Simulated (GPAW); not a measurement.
Records of electronic-structure calculations.

```
! title: How HfS2 absorbs and reflects light
! method: DFT, LDA, plane-wave PAW (GPAW data sets), scalar-relativistic, RPA, optical limit (and 2 further levels or steps)
! program: GPAW 26.7.0
! settings of one run: response mesh 12×12×8, line width 0.1 eV, local field cutoff 80 eV, cutoff 400 eV, RPA kernel
! cost: 3 runs, 4.4 min in all on 1 thread of Arm Neoverse V1, shared host (the runs of this entry)
! notes: In this version of GPAW the matrix elements of the optical limit are incomplete, which can lower ε − 1 by up to a tenth where first-row anions or d states rule, and shift it by more in d metals. Excitons and phonon-assisted transitions are missing; LDA gaps are as a rule too small, which pulls the onset down and ε∞ up. Distinct maxima of Im ε, read by a parabola through the highest points, lie at 2.45 eV (18), 3.05 eV (12), 5.56 eV (7.3) and 6.14 eV (8.1) for E ∥ x. Spin-orbit coupling is left out although heavy atoms are present.
! electronic dielectric constant ε∞, mean over x, y and z (by symmetry where fewer were run) (RPA): 7.68
! main peak of Im epsilon, first axis: 2.45 eV
CELL_PARAMETERS angstrom
3.63966 0.00000 0.00000
-1.81983 3.15204 0.00000
0.00000 0.00000 6.05556
ATOMIC_POSITIONS crystal
Hf 0.00000 0.00000 0.00000
S 0.33333 0.66667 0.23605
S 0.66667 0.33333 0.76395
```

[Machine, clock and banner lines and Python warnings are left out of the logs.]

[Logs are printed without paths, hosts, clocks, repeated set-up lines and the standing remarks that a program may print on its own settings, such as how far it seeks lower states.]

[Hosts, paths, dates, database ids (printed as entryN), source tags and the programs' standing remarks are cut or masked in the printed files.]
